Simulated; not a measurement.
Records of electronic-structure calculations.

## HgTe (Coloradoite, F-43m): phonons and vibrational spectra

Symmetry: F-43m, No. 216, cubic system. The conventional cell has a = 6.509 Å, b = 6.509 Å, c = 6.509 Å, α = 90.00°, β = 90.00°, γ = 90.00°. Nearest to Hg lie 4 Te at 2.82 Å. Te has 4 Hg at 2.82 Å nearest. Farther neighbours and most contacts between anions are not listed.

| Quantity | Value |
| --- | --- |
| method | DFT PBEsol, scalar-relativistic, plane waves, PAW |
| program | unnamed code |
| settings of one run | cutoff 420 eV, 14×14×14 k-mesh, Methfessel-Paxton occupations, smearing width 0.2 eV, PAW set soft 2 |
| cost | 3 runs, 36 s in all on 4 threads of AMD EPYC 9B14 (Zen 4), shared host (the runs of this entry) |
| notes | The database entry behind the starting cell differs from later determinations by our own check (about 0.5 % short). Where the functional closes the gap at Γ, the partly filled states at that one point of a Γ-centred mesh soften the zone-centre modes by up to a few per cent. With no gap, or one that is small against the smearing, the frequencies hang on the k mesh and the smearing, most of all near Kohn anomalies. A semilocal functional can close a gap that the real compound would have, so the metallic treatment may be an artefact of the level. Spin-orbit coupling is left out, which can matter for the heavy elements here. These are harmonic frequencies at zero temperature: anharmonic shifts, linewidths and thermal expansion are left out. |
| space group after relaxation (within 0.01 Å) | F-43m |
| volume per atom | 34.5 Å³ |
| electronic character | no gap on this mesh |
| highest optical mode at the zone centre (no LO-TO term) | 109 cm⁻¹ |
| lowest optical zone-centre mode | 109 cm⁻¹ |
| imaginary modes at Γ (the only wavevector solved) | none |

The structure is stable against zone-centre distortions, since no mode there is imaginary; other wavevectors were not solved, so zone-boundary instabilities are untested. The optical modes at Γ form one degenerate level at 109 cm⁻¹.

[Hosts, paths, dates, database ids (printed as entryN), source tags and the programs' standing remarks are cut or masked in the printed files.]
